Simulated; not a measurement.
**YFe2Si2: which magnetic order is lowest**

Wanted: the moments of YFe2Si2 and the energy of each order that was tried.

Calculated with an electronic-structure code; PBEsol; plane-wave spin-polarised DFT, collinear, PAW, self-consistent single point; PAW set soft_1.

This is a report of a sequence of runs, with most program output left out.

In doubt: warnings of the run leave room for a lower electronic state (step 3), so energies may not be the lowest and differences between runs may mislead.

**1. Starting point**

It takes space group I4/mmm (No. 139, tetragonal). Conventional cell: a = 3.923 Å, b = 3.923 Å, c = 9.951 Å, α = 90.00°, β = 90.00°, γ = 90.00°. Y has 10 Si at 3.09 to 3.61 Å and 8 Fe at 3.17 Å nearest. Fe has 4 Si at 2.26 Å and 4 Fe at 2.77 Å and 4 Y at 3.17 Å nearest. Nearest to Si lie 4 Fe at 2.26 Å and 5 Si at 2.73 to 3.57 Å and 5 Y at 3.09 to 3.61 Å. Farther neighbours are not listed.

**2. Order 1, typed as ferro ++**

The first start has every moment pointing the same way.

input.yaml reads:

```yaml
crystal:
  lattice:
    - [-1.9615, 1.9615, 4.9755]
    - [1.9615, -1.9615, 4.9755]
    - [1.9615, 1.9615, -4.9755]
  atoms:
    - { symbol: "Y", position: [0.0, 0.0, 0.0] }
    - { symbol: Fe, position: [0.75, 0.25, 0.5], spin: 2.8 }
    - { symbol: Fe, position: [0.25, 0.75, 0.5], spin: 2.8 }
    - { symbol: Si, position: [0.63734642, 0.63734642, 0.0] }
    - { symbol: Si, position: [0.36265358, 0.36265358, 0.0] }
magnetization:
  spin_polarized: true
kpoints:
  mp_grid: { grid: [14, 14, 14] }
hamiltonian:
  xc: pbesol
  pseudopotentials: { kind: paw, paw: { folder: soft_1 }, xc_functional: pbe }
scf:
  occupations: { method: fermi_dirac, width: 0.1 }
  lower_state_search: "off"
checkpoint:
  write: ground.run
  compress: false
  write_wavefunctions: false
  write_every: 100000
```

On the command line:

```
$ dft run input.yaml --threads 4 --pin off --max-ram 8192MiB --backend cpu --events-out ev --progress --plain --runs-dir out
```

Run time: 43 s. Hardware: 4 threads of Arm Neoverse V2, shared host; peak memory 0.96 GiB.

Site moment by atom:

| atom | site moment (μB) |
| --- | --- |
| Y1 | -0.003 |
| Fe2 | 0.171 |
| Fe3 | 0.171 |
| Si4 | -0.007 |
| Si5 | -0.007 |

The run ends ferromagnetic, with moments up to 0.171 μB.

**3. Run 2 (antiferro +−)**

Now an order with opposed moments, at the same cutoff and smearing.

Edit input.yaml of step 2 so:

```diff
@@ -8,3 +8,3 @@
     - { symbol: Fe, position: [0.75, 0.25, 0.5], spin: 2.8 }
-    - { symbol: Fe, position: [0.25, 0.75, 0.5], spin: 2.8 }
+    - { symbol: Fe, position: [0.25, 0.75, 0.5], spin: -2.8 }
     - { symbol: Si, position: [0.63734642, 0.63734642, 0.0] }
```

Elapsed: 98 s, on 4 threads; peak memory 1 GiB.

Site moment by atom:

| atom | site moment (μB) |
| --- | --- |
| Y1 | 0.0000 |
| Fe2 | -0.0001 |
| Fe3 | -0.0001 |
| Si4 | 0.0000 |
| Si5 | 0.0000 |

The run ends non-magnetic by the rule used here (no moment over 0.15 μB; the largest is 0.000).

**4. Start 3: antiferro q=(0,0,1/2) +−+−**

Wavevectors q are in fractions of the reciprocal vectors of the first cell as typed.

This order needs a doubled cell of 10 atoms.

input.yaml, the sections that differ from step 3:

```yaml
crystal:
  lattice:
    - [-1.9615, 1.9615, 4.9755]
    - [1.9615, -1.9615, 4.9755]
    - [3.923, 3.923, -9.951]
  atoms:
    - { symbol: "Y", position: [0.0, 0.0, 0.0] }
    - { symbol: "Y", position: [0.0, 0.0, 0.5] }
    - { symbol: Fe, position: [0.75, 0.25, 0.25], spin: 2.8 }
    - { symbol: Fe, position: [0.75, 0.25, 0.75], spin: -2.8 }
    - { symbol: Fe, position: [0.25, 0.75, 0.25], spin: 2.8 }
    - { symbol: Fe, position: [0.25, 0.75, 0.75], spin: -2.8 }
    - { symbol: Si, position: [0.63734642, 0.63734642, 0.0] }
    - { symbol: Si, position: [0.63734642, 0.63734642, 0.5] }
    - { symbol: Si, position: [0.36265358, 0.36265358, 0.0] }
    - { symbol: Si, position: [0.36265358, 0.36265358, 0.5] }
kpoints:
  mp_grid: { grid: [14, 14, 7] }
# magnetization, hamiltonian, scf, checkpoint: as in step 3
```

Wall time 1.9 min (4 threads); peak memory 2.4 GiB; 6.9 min of CPU time.

The site moment vanishes on all atoms.

The run ends non-magnetic by the rule used here (no moment over 0.15 μB; the largest is 0.000).

**5. Order 4, typed as antiferro q=(0,1/2,0) +−+−**

The density is converged from the given moments; the state reached depends on that start.

This order needs a doubled cell of 10 atoms.

This run holds the same structure in another cell (b 5.697 → 11.393 Å, c 11.393 → 5.697 Å).

input.yaml, the sections that differ from step 4:

```yaml
crystal:
  lattice:
    - [-1.9615, 1.9615, 4.9755]
    - [3.923, -3.923, 9.951]
    - [1.9615, 1.9615, -4.9755]
  atoms:
    - { symbol: "Y", position: [0.0, 0.0, 0.0] }
    - { symbol: "Y", position: [0.0, 0.5, 0.0] }
    - { symbol: Fe, position: [0.75, 0.125, 0.5], spin: 2.8 }
    - { symbol: Fe, position: [0.75, 0.625, 0.5], spin: -2.8 }
    - { symbol: Fe, position: [0.25, 0.375, 0.5], spin: 2.8 }
    - { symbol: Fe, position: [0.25, 0.875, 0.5], spin: -2.8 }
    - { symbol: Si, position: [0.63734642, 0.31867321, 0.0] }
    - { symbol: Si, position: [0.63734642, 0.81867321, 0.0] }
    - { symbol: Si, position: [0.36265358, 0.18132679, 0.0] }
    - { symbol: Si, position: [0.36265358, 0.68132679, 0.0] }
kpoints:
  mp_grid: { grid: [14, 7, 14] }
# magnetization, hamiltonian, scf, checkpoint: as in step 4
```

The job ended after 2.6 min (4 threads; peak memory 3.7 GiB; 9.6 min of CPU time).

The run ends non-magnetic by the rule used here (no moment over 0.15 μB; the largest is 0.000).

**6. Order 5, typed as antiferro q=(1/2,1/2,1/2) +−−+**

This order needs a doubled cell of 10 atoms.

This run holds the same structure in another cell (a 5.697 → 11.393 Å, b 11.393 → 9.951 Å, c 5.697 → 3.923 Å, α 139.7 → 90.0°, β 139.7 → 69.9°, γ 58.3 → 29.1°).

input.yaml, the sections that differ from step 5:

```yaml
crystal:
  lattice:
    - [-3.923, 3.923, 9.951]
    - [0.0, 0.0, 9.951]
    - [0.0, 3.923, 0.0]
  atoms:
    - { symbol: "Y", position: [0.0, 0.0, 0.0] }
    - { symbol: "Y", position: [0.5, 0.0, 0.0] }
    - { symbol: Fe, position: [0.0, 0.25, 0.5], spin: 2.8 }
    - { symbol: Fe, position: [0.5, 0.25, 0.5], spin: -2.8 }
    - { symbol: Fe, position: [0.5, 0.75, 0.5], spin: -2.8 }
    - { symbol: Fe, position: [0.0, 0.75, 0.5], spin: 2.8 }
    - { symbol: Si, position: [0.0, 0.63734642, 0.0] }
    - { symbol: Si, position: [0.5, 0.63734642, 0.0] }
    - { symbol: Si, position: [0.0, 0.36265358, 0.0] }
    - { symbol: Si, position: [0.5, 0.36265358, 0.0] }
kpoints:
  mp_grid: { grid: [7, 14, 14] }
# magnetization, hamiltonian, scf, checkpoint: as in step 5
```

Wall time 55 s (4 threads); peak memory 1.8 GiB; 3.6 min of CPU time.

The run ends non-magnetic by the rule used here (no moment over 0.15 μB; the largest is 0.000).

**7. Ranking**

Lowest of the starts tried; no proof of the ground state; «order kept» is no where a typed moment turned over or fell under 0.15 μB. Ranking, by row:

| typed order | final state | order kept | energy over the lowest (meV an atom) | energy (meV a magnetic atom) | largest moment (μB) | net moment (μB a cell) | atoms |
| --- | --- | --- | --- | --- | --- | --- | --- |
| ferro ++ | ferromagnetic | yes | 0 | 0 | 0.171 | 0.331 | 5 |
| antiferro q=(0,0,1/2) +-+- | non-magnetic | no | 0.029 | 0.073 | 0 | 0 | 10 |
| antiferro +- | non-magnetic | no | 0.031 | 0.077 | 0 | 0 | 5 |
| antiferro q=(0,1/2,0) +-+- | non-magnetic | no | 0.031 | 0.077 | 0 | 0 | 10 |
| antiferro q=(1/2,1/2,1/2) +--+ | non-magnetic | no | 0.032 | 0.08 | 0 | 0 | 10 |

**8. Summary of results**

```
lowest state found                : ferromagnetic (typed ferro ++)
largest site moment in that state : 0.171 μB
net moment a cell in that state   : 0.33 μB
next state                        : non-magnetic, 0.0730 meV a magnetic atom higher
```

**Reading.** Of the runs that finished, the ferromagnetic state from the start «ferro ++» lies lowest, with moments up to 0.171 μB, 0.073 meV a magnetic atom below the next, a non-magnetic state. That difference is the free energy gained by forming the moments at this smearing; at zero width it is larger. 4 of 5 starts lost or turned typed moments, so their energies belong to the state reached, not the one typed. These are free energies at a smearing of 0.1 eV; extrapolated to zero width the step to the next state is 0.501 meV a magnetic atom.

What this leaves open: Only free energies at a smearing of 0.1 eV are compared; with states at the Fermi level the differences shift at zero width. Only 2 distinct collinear end states were compared; further patterns, canted and longer-period orders are not in the ranking. The cell is a database entry; whether it is the phase that this substance takes at low temperature was not checked, so the results belong to this structure alone. The program's own search for lower states was off in the run that this rests on.

[Logs and program files are shortened in this print: banners, set-up blocks, solver, clock and traceback lines can be left out without a mark of their own.]

[Logs are printed without paths, hosts, clocks, repeated set-up lines and the standing remarks that a program may print on its own settings, such as how far it seeks lower states.]

[Hosts, paths, dates, database ids (printed as entryN), source tags and the programs' standing remarks are cut or masked in the printed files.]

[Where a cell is said to come from a database of computed structures, the database is the Materials Project.]
